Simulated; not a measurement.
# Pb_Ca (−1) in a 54-atom cell of CaO (Fm-3m)

Wanted: the geometry of Pb_Ca at charge −1 in CaO (Fm-3m), and the states that it brings. We take a cell of 54 host atoms with 1 Ca taken out and 1 Pb put in.

Method: plane-wave PAW DFT, r2SCAN; relaxation and single points of a defect supercell at fixed charge in a uniform background.

## 1. The structure

The cell holds 54 atoms: 26 Ca, 27 O and 1 Pb. Its edges and angles: a = 10.173 Å, b = 10.173 Å, c = 10.173 Å, α = 60.0°, β = 60.0°, γ = 60.0°. It derives from CaO (space group Fm-3m). Nearest the centre at fractional (0.667, 0.667, 0.333): Pb51 at 0.00 Å, O28 at 2.40 Å, O44 at 2.40 Å, O32 at 2.40 Å, O34 at 2.40 Å, O46 at 2.40 Å, O50 at 2.40 Å, Ca21 at 3.39 Å. The cell carries charge −1.

The host's dielectric constants go in as inputs: 3.85 for the electrons alone, 16.67 with the ions, computed on the host (DFPT, PBEsol, on the r2SCAN cell), and a cell off the functional's own equilibrium shifts the ionic part.

The cell's shortest repeat is 10.2 Å.

The total moment is held at 1 μB.

## 2. Relaxing the atoms, r2SCAN

Random displacements of about 0.05 Å break the site symmetry at the start, so that the relaxation can reach a distorted minimum if there is one. Forces are taken at one point at (¼, ¼, ¼). The cell holds 1 electron more than the neutral one, with a uniform background that keeps it neutral on the whole. The electron count is odd, so at least one spin is unpaired; this run locks the moment at 1 μB.

The input, qm1_M1.relax/input.yaml:

```yaml
crystal:
  lattice:
    - [0.0, 7.19307716, 7.19307716]
    - [7.19307716, 0.0, 7.19307716]
    - [7.19307716, 7.19307716, 0.0]
  atoms:
    - { symbol: Ca, position: [0.0, 0.0, 0.0] }
    - { symbol: O, position: [0.16666667, 0.16666667, 0.16666667] }
    - { symbol: Ca, position: [0.0, 0.0, 0.33333333] }
    - { symbol: O, position: [0.16666667, 0.16666667, 0.5] }
    - { symbol: Ca, position: [0.0, 0.0, 0.66666667] }
    - { symbol: O, position: [0.16666667, 0.16666667, 0.83333333] }
    - { symbol: Ca, position: [0.0, 0.33333333, 0.0] }
    - { symbol: O, position: [0.16666667, 0.5, 0.16666667] }
    - { symbol: Ca, position: [0.0, 0.33333333, 0.33333333] }
    - { symbol: O, position: [0.16666667, 0.5, 0.5] }
    - { symbol: Ca, position: [0.0, 0.33333333, 0.66666667] }
    - { symbol: O, position: [0.16666667, 0.5, 0.83333333] }
    - { symbol: Ca, position: [0.0, 0.66666667, 0.0] }
    - { symbol: O, position: [0.16666667, 0.83333333, 0.16666667] }
    - { symbol: Ca, position: [0.0, 0.66666667, 0.33333333] }
    - { symbol: O, position: [0.16666667, 0.83333333, 0.5] }
    - { symbol: Ca, position: [0.0, 0.66666667, 0.66666667] }
    - { symbol: O, position: [0.16666667, 0.83333333, 0.83333333] }
    - { symbol: Ca, position: [0.33333333, 0.0, 0.0] }
    - { symbol: O, position: [0.5, 0.16666667, 0.16666667] }
    - { symbol: Ca, position: [0.33333333, 0.0, 0.33333333] }
    - { symbol: O, position: [0.5, 0.16666667, 0.5] }
    - { symbol: Ca, position: [0.33333333, 0.0, 0.66666667] }
    - { symbol: O, position: [0.5, 0.16666667, 0.83333333] }
    - { symbol: Ca, position: [0.33333333, 0.33333333, 0.0] }
    - { symbol: O, position: [0.5, 0.5, 0.16666667] }
    - { symbol: Ca, position: [0.33333333, 0.33333333, 0.33333333] }
    - { symbol: O, position: [0.5, 0.5, 0.5] }
    - { symbol: Ca, position: [0.33333333, 0.33333333, 0.66666667] }
    - { symbol: O, position: [0.5, 0.5, 0.83333333] }
    - { symbol: Ca, position: [0.33333333, 0.66666667, 0.0] }
    - { symbol: O, position: [0.5, 0.83333333, 0.16666667] }
    - { symbol: Ca, position: [0.33333333, 0.66666667, 0.33333333] }
    - { symbol: O, position: [0.5, 0.83333333, 0.5] }
    - { symbol: Ca, position: [0.33333333, 0.66666667, 0.66666667] }
    - { symbol: O, position: [0.5, 0.83333333, 0.83333333] }
    - { symbol: Ca, position: [0.66666667, 0.0, 0.0] }
    - { symbol: O, position: [0.83333333, 0.16666667, 0.16666667] }
    - { symbol: Ca, position: [0.66666667, 0.0, 0.33333333] }
    - { symbol: O, position: [0.83333333, 0.16666667, 0.5] }
    - { symbol: Ca, position: [0.66666667, 0.0, 0.66666667] }
    - { symbol: O, position: [0.83333333, 0.16666667, 0.83333333] }
    - { symbol: Ca, position: [0.66666667, 0.33333333, 0.0] }
    - { symbol: O, position: [0.83333333, 0.5, 0.16666667] }
    - { symbol: Ca, position: [0.66666667, 0.33333333, 0.33333333] }
    - { symbol: O, position: [0.83333333, 0.5, 0.5] }
    - { symbol: Ca, position: [0.66666667, 0.33333333, 0.66666667] }
    - { symbol: O, position: [0.83333333, 0.5, 0.83333333] }
    - { symbol: Ca, position: [0.66666667, 0.66666667, 0.0] }
    - { symbol: O, position: [0.83333333, 0.83333333, 0.16666667] }
    - { symbol: Pb, position: [0.66666667, 0.66666667, 0.33333333] }
    - { symbol: O, position: [0.83333333, 0.83333333, 0.5] }
    - { symbol: Ca, position: [0.66666667, 0.66666667, 0.66666667] }
    - { symbol: O, position: [0.83333333, 0.83333333, 0.83333333] }
  host:
    repeats: [3, 3, 3]
    atoms:
      - { symbol: Ca, position: [0.0, 0.0, 0.0] }
      - { symbol: O, position: [0.5, 0.5, 0.5] }
total_charge: -1
basis:
  ecutwfc: 500
  xc_grid: 2
hamiltonian:
  xc: r2scan
  pseudopotentials: { kind: paw, paw: { folder: soft_1 } }
kpoints:
  mp_grid: { grid: [1, 1, 1], shift: [0.25, 0.25, 0.25] }
magnetization:
  spin_polarized: true
  initial_magnetization: 1
  spin_locking: { lock_magnetization: hard }
scf:
  occupations: { method: fixed }
  max_iter: 60
output:
  forces: true
  charged_corrections:
    epsilon: 3.85
    static_epsilon: 16.67
    defect_position: [0.666667, 0.666667, 0.333333]
relax:
  f_tol: 0.02
  max_steps: 80
  random_displacement: { amplitude: 0.05, seed: 5404 }
checkpoint:
  write: "../qm1_M1.relax.run"
  compress: false
  write_wavefunctions: true
  write_every: 100000
```

The run is started by

```console
> dft run input.yaml --threads 4 --pin off --max-ram 7536MiB --backend cpu --events-out ev --progress --plain --runs-dir out
```

Numbers of over 12 decimals in the logs are rounded to 6 here.

Log:

```text
[... repeated set-up lines and file paths are left out, and long positions are rounded to six places ...]
Warning: This run holds its total moment fixed (magnetization.spin_locking.lock_magnetization: hard) and mixes its density by anderson or broyden (scf.mixing.algorithm, typed or taken by auto). [...]
Engine: dft, aarch64-unknown-linux-gnu
Pseudopotentials: kind: paw
Pseudopotential: Ca, paw, valence charge 10, recommended cutoff 500 eV (meta_gga), soft_1/Ca.paw
Pseudopotential: O, paw, valence charge 6, recommended cutoff 500 eV (meta_gga), soft_1/O.paw
Pseudopotential: Pb, paw, valence charge 14, recommended cutoff 500 eV (meta_gga), soft_1/Pb.paw
Functional definition: r2SCAN
  parameter k0 = 0.174
  parameter k1 = 0.065
  parameter a1 = 4.9479
  exchange = r2scan_x(k0 = k0, k1 = k1, a1 = a1)
  correlation = r2scan_c
Crystal: 54 atoms, lattice volume = 744.345 Å³
Basis set: ecut = 500 eV, 18883 PW (Γ), exchange–correlation on 150×150×150 points (8 copies of the dense FFT grid, shifted against one another)
Bands: 273, of which v1, the nominal top of the filled ones, is band 219 counted from 1 (218 counted from 0)
Symmetry: 1 space group operations
k-points: 1
Non-local potential: Ca, projectors of the file, l = 0: 3, l = 1: 2, l = 2: 2
Non-local potential: O, projectors of the file, l = 0: 2, l = 1: 2, l = 2: 1
Non-local potential: Pb, projectors of the file, l = 0: 2, l = 1: 2, l = 2: 2, l = 3: 1
PAW form: soft (Blöchl's): semilocal exchange-correlation on the pseudo side does not see the compensation charge
PAW frozen core: Ca, regenerated for the run's functional (the file was generated under x = pbe(κ = 0.804, μ = 0.219515), c = pbe(β = 0.066725))
PAW frozen core: O, regenerated for the run's functional (the file was generated under x = pbe(κ = 0.804, μ = 0.219515), c = pbe(β = 0.066725))
PAW frozen core: Pb, regenerated for the run's functional (the file was generated under x = pbe(κ = 0.804, μ = 0.219515), c = pbe(β = 0.066725))
PAW one-centre angular grid: Ca, 302 points (default); XC on 160 Gauss nodes
PAW one-centre angular grid: O, 302 points (default); XC on 160 Gauss nodes
PAW one-centre angular grid: Pb, 590 points (default); XC on 160 Gauss nodes
Initial density: superposition of atomic densities (chi_scale 0.1, normalization cell, long waves kept (reshape's long-wave potential 0.32 eV rms))
Starting moments: Σ|m| = 1 μB on 54 of 54 sites
Initial wavefunctions: pseudopotential atomic-orbital guess
Functional: x = r2scan, c = r2scan; τ floored in thin density (d = 2e-4 eV/Å³)
SCF iter   1: F=—  HF=-74732.973877 eV  |F-HF|=—  |Δ(HF+E_count)|=         —  Δρ=4.81e-2 (↑4.81e-2 ↓4.73e-2)  dr2=9.19e1  dr2_τ=3.90e-1  dr2_m=9.70e-3  M=1.000 μB ∫|m|=1.013 μB  β_m=1.20  ethr=3.10e-3  ⟨swp⟩=14.5  Hψ=3538  notcnv=0  defer=103
preconditioner: auto → Resta (q_TF=auto, 2.497 Å⁻¹)  ε∞=3.2  [insulator: Δε(μ)=0.025 eV  Ē_g=17.992 eV  n_scr=180 (ndim 8)  ℏωp=26.7 eV  f_vac=0.000  ε∞_Penn≈3.2]
spin=Collinear: Resta preconditioning applied to the charge; magnetization (m = ρ↑ − ρ↓) channel mixes plain (no charge-response kernel on spin).
SCF iter   2: F=—  HF=-74722.685970 eV  |F-HF|=—  |Δ(HF+E_count)|=    1.03e1  Δρ=1.87e-2 (↑1.87e-2 ↓1.87e-2)  dr2=1.24e1  dr2_τ=3.03e-1  dr2_m=4.23e-3  M=1.000 μB ∫|m|=1.047 μB  β_m=1.20  ethr=3.10e-3  ⟨swp⟩=5.0  Hψ=1282  notcnv=0  defer=105  κ⁻¹=1.0e0(r=1)
SCF iter   3: F=—  HF=-74722.132383 eV  |F-HF|=—  |Δ(HF+E_count)|=   5.54e-1  Δρ=1.23e-2 (↑1.23e-2 ↓1.23e-2)  dr2=5.66e0  dr2_τ=5.53e-2  dr2_m=5.27e-4  M=1.000 μB ∫|m|=1.079 μB  β_m=1.20  ethr=2.83e-3  ⟨swp⟩=2.0  Hψ=596  notcnv=0  defer=104  κ⁻¹=2.7e-2(r=2)
SCF iter   4: F=—  HF=-74722.996730 eV  |F-HF|=—  |Δ(HF+E_count)|=   8.64e-1  Δρ=5.60e-3 (↑5.58e-3 ↓5.60e-3)  dr2=9.45e-1  dr2_τ=1.14e-2  dr2_m=2.62e-4  M=1.000 μB ∫|m|=1.124 μB  β_m=1.20  ethr=1.30e-3  ⟨swp⟩=5.0  Hψ=902  notcnv=0  defer=104  κ⁻¹=5.4e-3(r=3)
SCF iter   5: F=—  HF=-74723.221537 eV  |F-HF|=—  |Δ(HF+E_count)|=   2.25e-1  Δρ=2.88e-3 (↑2.88e-3 ↓2.87e-3)  dr2=1.56e-1  dr2_τ=4.03e-3  dr2_m=5.44e-5  M=1.000 μB ∫|m|=1.135 μB  β_m=1.20  ethr=2.16e-4  ⟨swp⟩=3.0  Hψ=1026  notcnv=0  defer=104  κ⁻¹=1.5e-3(r=4)
SCF iter   6: F=—  HF=-74723.255783 eV  |F-HF|=—  |Δ(HF+E_count)|=   3.42e-2  Δρ=1.66e-3 (↑1.66e-3 ↓1.66e-3)  dr2=5.15e-2  dr2_τ=1.19e-3  dr2_m=1.57e-5  M=1.000 μB ∫|m|=1.135 μB  β_m=1.20  ethr=3.56e-5  ⟨swp⟩=3.5  Hψ=454  notcnv=0  defer=105  κ⁻¹=2.4e-4(r=5)
SCF iter   7: F=—  HF=-74723.272813 eV  |F-HF|=—  |Δ(HF+E_count)|=   1.70e-2  Δρ=2.94e-4 (↑2.91e-4 ↓2.94e-4)  dr2=1.51e-3  dr2_τ=5.15e-5  dr2_m=1.69e-5  M=1.000 μB ∫|m|=1.132 μB  β_m=1.20  ethr=1.18e-5  ⟨swp⟩=4.5  Hψ=623  notcnv=0  defer=105  κ⁻¹=1.6e-5(r=6)
SCF iter   8: F=—  HF=-74723.275393 eV  |F-HF|=—  |Δ(HF+E_count)|=   2.58e-3  Δρ=2.05e-4 (↑2.05e-4 ↓2.05e-4)  dr2=5.59e-4  dr2_τ=2.70e-5  dr2_m=1.12e-6  M=1.000 μB ∫|m|=1.130 μB  β_m=1.20  ethr=3.46e-7  ⟨swp⟩=2.5  Hψ=715  notcnv=0  defer=105  κ⁻¹=2.2e-6(r=7)
SCF iter   9: F=—  HF=-74723.276006 eV  |F-HF|=—  |Δ(HF+E_count)|=   6.14e-4  Δρ=6.32e-5 (↑6.23e-5 ↓6.32e-5)  dr2=5.03e-5  dr2_τ=2.91e-6  dr2_m=1.20e-6  M=1.000 μB ∫|m|=1.128 μB  β_m=1.20  ethr=1.28e-7  ⟨swp⟩=2.5  Hψ=888  notcnv=0  defer=105  κ⁻¹=4.0e-7(r=8)
SCF iter  10: F=—  HF=-74723.276044 eV  |F-HF|=—  |Δ(HF+E_count)|=   3.75e-5  Δρ=2.71e-5 (↑2.71e-5 ↓2.65e-5)  dr2=1.00e-5  dr2_τ=2.66e-7  dr2_m=1.91e-7  M=1.000 μB ∫|m|=1.128 μB  β_m=1.20  ethr=2.29e-9  ⟨swp⟩=6.5  Hψ=1596  notcnv=0  κ⁻¹=2.5e-6(r=8)
SCF iter  11: F=-74723.276048 eV  HF=-74723.276048 eV  |F-HF|=7.01e-7  |Δ(HF+E_count)|=   3.77e-6  Δρ=1.24e-5 (↑1.23e-5 ↓1.24e-5)  dr2=2.26e-6  dr2_τ=6.02e-8  dr2_m=9.33e-9  M=1.000 μB ∫|m|=1.127 μB  ethr=2.29e-9  ⟨swp⟩=5.5  Hψ=1329  notcnv=0
SCF 1 converged in 11 iterations: F = -74723.276048 eV  dr2 = 2.26e-6
  greatest PAW one-centre occupation: 0.995 electrons in one spin orbital (limit 2), on the Ca atom at site 32 (counted from 0), in its partial waves of l = 0
relax step   1: F+E_penalty+E_count = -74723.27604827 eV  Δ(F+E_penalty+E_count) = +0.000e0 eV  max|allowed force component| = 1.933e0 eV/Å  Δτ_max = 0.0000 Å  (11 SCF iters, dr2 threshold 1.00e-5 eV, accepted)
[... the SCF cycles and remarks between the steps are left out from here to the last step ...]
relax step   2: F+E_penalty+E_count = -74724.38205175 eV  Δ(F+E_penalty+E_count) = -1.106e0 eV  max|allowed force component| = 3.974e-1 eV/Å  Δτ_max = 0.1949 Å  (8 SCF iters, dr2 threshold 1.00e-4 eV, accepted)
relax step   3: F+E_penalty+E_count = -74724.53197654 eV  Δ(F+E_penalty+E_count) = -1.499e-1 eV  max|allowed force component| = 7.420e-2 eV/Å  Δτ_max = 0.0491 Å  (8 SCF iters, dr2 threshold 9.87e-6 eV, accepted)
relax step   4: F+E_penalty+E_count = -74724.53639738 eV  Δ(F+E_penalty+E_count) = -4.421e-3 eV  max|allowed force component| = 2.669e-2 eV/Å  Δτ_max = 0.0163 Å  (9 SCF iters, accepted)
relax step   5: F+E_penalty+E_count = -74724.53666064 eV  Δ(F+E_penalty+E_count) = -2.633e-4 eV  max|allowed force component| = 2.310e-2 eV/Å  Δτ_max = 0.0095 Å  (7 SCF iters, accepted)
SCF iter   1: F=—  HF=-74724.535691 eV  |F-HF|=—  |Δ(HF+E_count)|=         —  Δρ=1.86e-4 (↑1.86e-4 ↓1.77e-4)  dr2=5.36e-4  dr2_τ=2.70e-3  dr2_m=1.60e-6  M=1.000 μB ∫|m|=1.119 μB  β_m=1.20  ethr=1.17e-6  ⟨swp⟩=6.0  Hψ=1420  notcnv=0  defer=104
SCF iter   2: F=—  HF=-74724.535477 eV  |F-HF|=—  |Δ(HF+E_count)|=   2.14e-4  Δρ=1.11e-4 (↑1.10e-4 ↓1.11e-4)  dr2=2.01e-4  dr2_τ=6.60e-6  dr2_m=3.02e-8  M=1.000 μB ∫|m|=1.119 μB  β_m=1.20  ethr=1.23e-7  ⟨swp⟩=2.0  Hψ=1009  notcnv=0  defer=104  κ⁻¹=1.0e0(r=1)
SCF iter   3: F=—  HF=-74724.535457 eV  |F-HF|=—  |Δ(HF+E_count)|=   2.00e-5  Δρ=6.29e-5 (↑6.29e-5 ↓6.26e-5)  dr2=6.61e-5  dr2_τ=1.98e-6  dr2_m=1.13e-8  M=1.000 μB ∫|m|=1.119 μB  β_m=1.20  ethr=4.60e-8  ⟨swp⟩=2.5  Hψ=832  notcnv=0  defer=92  κ⁻¹=1.6e-2(r=2)
SCF iter   4: F=—  HF=-74724.536918 eV  |F-HF|=—  |Δ(HF+E_count)|=   1.46e-3  Δρ=1.89e-5 (↑1.88e-5 ↓1.89e-5)  dr2=8.47e-6  dr2_τ=1.89e-7  dr2_m=2.78e-9  M=1.000 μB ∫|m|=1.119 μB  β_m=1.20  ethr=1.51e-8  ⟨swp⟩=2.0  Hψ=767  notcnv=0  defer=92  κ⁻¹=8.7e-4(r=3)
SCF iter   5: F=—  HF=-74724.536920 eV  |F-HF|=—  |Δ(HF+E_count)|=   2.27e-6  Δρ=8.14e-6 (↑8.14e-6 ↓7.97e-6)  dr2=1.64e-6  dr2_τ=2.88e-8  dr2_m=2.55e-9  M=1.000 μB ∫|m|=1.119 μB  β_m=1.20  ethr=1.94e-9  ⟨swp⟩=2.0  Hψ=673  notcnv=0  defer=92  κ⁻¹=1.6e-4(r=4)
SCF iter   6: F=—  HF=-74724.536920 eV  |F-HF|=—  |Δ(HF+E_count)|=   4.08e-8  Δρ=2.87e-6 (↑2.76e-6 ↓2.87e-6)  dr2=1.44e-7  dr2_τ=4.89e-9  dr2_m=3.06e-9  M=1.000 μB ∫|m|=1.119 μB  β_m=1.20  ethr=3.75e-10  ⟨swp⟩=2.0  Hψ=839  notcnv=0  defer=92  κ⁻¹=3.3e-5(r=5)
SCF iter   7: F=-74724.536920 eV  HF=-74724.536920 eV  |F-HF|=2.82e-8  |Δ(HF+E_count)|=   6.34e-8  Δρ=1.78e-6 (↑1.78e-6 ↓1.78e-6)  dr2=3.41e-8  dr2_τ=2.00e-9  dr2_m=3.11e-10  M=1.000 μB ∫|m|=1.119 μB  ethr=2.29e-11  ⟨swp⟩=3.5  Hψ=1426  notcnv=0
SCF 6 converged in 7 iterations: F = -74724.536920 eV  dr2 = 3.41e-8
relax step   6: F+E_penalty+E_count = -74724.53692031 eV  Δ(F+E_penalty+E_count) = -2.597e-4 eV  max|allowed force component| = 1.170e-2 eV/Å  Δτ_max = 0.0061 Å  (7 SCF iters, accepted)
NSCF: frozen V_eff on 1 k-points
the band table was solved once a step of the walk had ended and its energy, with any forces and stress, was formed, with the checks that follow a solve (2485 applications of the Hamiltonian). They found nothing against the state; [...]
iter 1 solved again at ethr=7.80e-12 eV; its pass at ethr=3.10e-3 eV (dr2=3.41e-8 eV) is discarded
SCF iter   1: F=—  HF=-74724.536920 eV  |F-HF|=—  |Δ(HF+E_count)|=         —  Δρ=1.78e-6 (↑1.78e-6 ↓1.78e-6)  dr2=3.41e-8  dr2_τ=2.00e-9  dr2_m=3.11e-10  M=1.000 μB ∫|m|=1.119 μB  β_m=1.20  ethr=7.80e-12  ⟨swp⟩=1.0  Hψ=1516  notcnv=0
SCF iter   2: F=-74724.536920 eV  HF=-74724.536920 eV  |F-HF|=1.79e-8  |Δ(HF+E_count)|=   1.45e-8  Δρ=1.28e-6 (↑1.28e-6 ↓1.28e-6)  dr2=1.89e-8  dr2_τ=1.05e-9  dr2_m=1.11e-11  M=1.000 μB ∫|m|=1.119 μB  ethr=7.80e-12  ⟨swp⟩=2.0  Hψ=991  notcnv=0
SCF 7 converged in 2 iterations: F = -74724.536920 eV  dr2 = 1.89e-8
NSCF: frozen V_eff on 1 k-points
the band table was solved once a step of the walk had ended and its energy, with any forces and stress, was formed, with the checks that follow a solve (1767 applications of the Hamiltonian). They found nothing against the state; [...]
SCF converged after 2 iterations
Stability not checked: this state was not tested for a lower state beside it, because the mixer in use, unlike msr1, does not test its closes by its own steps (another_mixer; see scf.mixing.algorithm and scf.lower_state_search)
Magnetization: 1.0000 μB (219.0000 up, 218.0000 down)
Absolute magnetization: 1.1212 μB (∫|ρ↑−ρ↓|, with the PAW one-centre terms)
Spin contamination: 0.0003 ħ² per cell (⟨S²⟩ above its minimum at these occupations)
Per-site moments (μB) at R_I (Å): [(0.011665, 0.948932), (-0.00135952, 0.982789), (0.016924, 0.988805), [... 51 left out ...]
Free energy (F): -74724.536920 eV
Harris-Foulkes:  -74724.536920 eV  (|F-HF|=1.79e-8)
Internal energy: -74724.536920 eV  (E = F + TS)
E sigma→0 (E₀):  -74724.536920 eV
Fermi energy:    12.253490 (↑ 12.253490, ↓ 8.657304) eV
--- Per-component energies (eV) ---
  E_band       = -2890.656829
  E_kinetic    = 11584.607952
  E_local      = -24130.316784  (includes V_loc(G=0)·N_el)
  E_nonlocal   = 4034.505992
  E_hartree    = 8063.280049
  E_xc         = -5483.251089
  E_vxc        = -7683.840419  (∫ρ·V_xc dr)
  E_paw        = -37513.790150  (= ΣΔE_a)
  E_vpaw       = -3295.157909  (= ΣTr[D̂ρ^β])
  E_aug_tail   = 0.007262  (compensation charges beyond the density's cutoff)
  E_vtau       = 472.976860  (kinetic-family band-sum trace: ∫τ·v_τ [+ j·A + Jᵃ·Aᵃ] dr)
  E_ewald      = -31273.945740
  E_core_change = -5.634412  (= ΣΔE_core)
  E_smearing   = -0.000000  (= −TS)
  E_closure    = 0.000000  (closes the sum)
  E_deformation_potential = -19.399381  (in the stress; not in F)
  Σ components = -74724.536920   (vs F -74724.536920, Δ=0.00e0)
--- Forces (eV/Å), atoms counted from 1 ---
  atom   1  Ca     0.00057198    -0.00343606    -0.00136706
  atom   2  O      0.00246689     0.00129983    -0.01165527
  [... 25 atoms left out ...]
  atom  28  O      0.00677583     0.01192772     0.00239645
  [... 3 atoms left out ...]
  atom  32  O      0.00687710     0.00304106     0.01162233
  atom  33  Ca    -0.00500051    -0.00020837     0.00071960
  atom  34  O     -0.00067184    -0.00564170    -0.00672146
  atom  35  Ca     0.00252967    -0.00267164    -0.00234523
  [... 8 atoms left out ...]
  atom  44  O      0.00274073     0.00633034     0.00598962
  atom  45  Ca    -0.00023112    -0.00911447    -0.00099231
  atom  46  O     -0.00478795    -0.00270841    -0.01119461
  [... 3 atoms left out ...]
  atom  50  O     -0.00584498    -0.01123632    -0.00300683
  atom  51  Pb     0.00082144     0.00030690     0.00106250
  [... 3 atoms left out ...]
  max |Σ_I F_I| component: 4.49e-2 eV/Å
--- Charged-cell corrections in eV (Makov–Payne, q = -1.000 e, ε = 16.670) ---
  F (periodic)     = -74724.536920  (uncorrected; the corrections below are reported, never added to it)
  E_corr1          = +0.137647  (monopole, q²α_M/2εL)
  F Makov-Payne    = -74724.399273  (F + E_corr1; no measured alignment; for a localised charge, not one spread in a band: unchecked)
  no potential alignment in this run, which stands beside a crystal: run the host's input off dft write-host-input, and read the two finished runs by dft place-levels (neither reads a slab, a wire or a sheet, whose cell leaves a vacuum)
--- Band table (eV) ---
  k-point 0 ↑: bands = ["-31.3837", "-31.3472", "-31.3346", "-31.3335", [... 265 left out ...] "16.0711", "16.0866", "16.0875", "16.1390"]
  k-point 0 ↓: bands = ["-31.3625", "-31.3260", "-31.3146", "-31.3135", [... 265 left out ...] "16.1040", "16.1149", "16.1158", "16.1814"]
--- Relaxed structure (6 steps of the walk, 6 accepted, 0 SCFs on fresh bases) ---
  F+E_penalty+E_count = -74724.53692031 eV   max|allowed force component| = 1.170e-2 eV/Å
  atoms:
    - { symbol: Ca, position: [0.001505, 0.001774, -0.001419] }
    - { symbol: O, position: [0.166210, 0.166515, 0.167980] }
    [... 25 atoms left out ...]
    - { symbol: O, position: [0.491329, 0.491782, 0.509423] }
    [... 3 atoms left out ...]
    - { symbol: O, position: [0.491319, 0.842505, 0.158704] }
    - { symbol: Ca, position: [0.331887, 0.666749, 0.333680] }
    - { symbol: O, position: [0.490754, 0.841851, 0.508765] }
    - { symbol: Ca, position: [0.331701, 0.666789, 0.668529] }
    [... 8 atoms left out ...]
    - { symbol: O, position: [0.842283, 0.491684, 0.158620] }
    - { symbol: Ca, position: [0.666441, 0.332231, 0.333678] }
    - { symbol: O, position: [0.841637, 0.491095, 0.508730] }
    [... 3 atoms left out ...]
    - { symbol: O, position: [0.841644, 0.841823, 0.158025] }
    - { symbol: Pb, position: [0.666481, 0.666773, 0.333710] }
    [... 3 atoms left out ...]
```

Run time: 4 min. Hardware: 4 threads of Arm Neoverse V1, shared host; peak memory 3.3 GiB.

Relaxation path:

```csv
step,energy less that of the first step (eV),largest force component (eV/Å)
1,0.0000,1.9334
2,-1.1060,0.3974
3,-1.2559,0.0742
4,-1.2603,0.0267
5,-1.2606,0.0231
6,-1.2609,0.0117
```

The atoms that moved most (Å, from the sites as typed, ahead of the random displacement, the mean shift of all atoms taken out):

```csv
atom,dx,dy,dz,length
O44,-0.121,0.005,0.005,0.122
O32,0.005,-0.121,0.004,0.121
O28,0.005,0.004,-0.121,0.121
O50,-0.005,-0.004,0.121,0.121
O46,-0.005,0.121,-0.004,0.121
O34,0.121,-0.005,-0.005,0.121
Ca7,-0.024,0.001,0.001,0.024
Ca19,0.001,-0.024,0.001,0.024
```

The largest force component ends at 0.0117 eV/Å, within the tolerance of 0.02 eV/Å. The energy fell by 1.26 eV, counted from the randomly displaced start.

Neighbours of Pb51 at the end:

```csv
atom,distance (Å)
O34,2.519
O28,2.519
O32,2.519
O46,2.519
O44,2.519
O50,2.519
Ca45,3.404
Ca49,3.404
Ca33,3.404
Ca53,3.404
Ca39,3.404
Ca15,3.404
Ca47,3.405
Ca37,3.405
Ca9,3.406
Ca13,3.406
```

[end of part 1 of 2]

[Logs are printed without paths, hosts, clocks, repeated set-up lines and the standing remarks that a program may print on its own settings, such as how far it seeks lower states.]

[Hosts, paths, dates, database ids (printed as entryN), source tags and the programs' standing remarks are cut or masked in the printed files.]

[A defect's name tells the site on which it was built; relaxed atoms can leave that site.]

[For some hosts the program warned that the k-mesh of the response run may be too coarse for force constants and the static dielectric constant; such warnings are not shown here.]
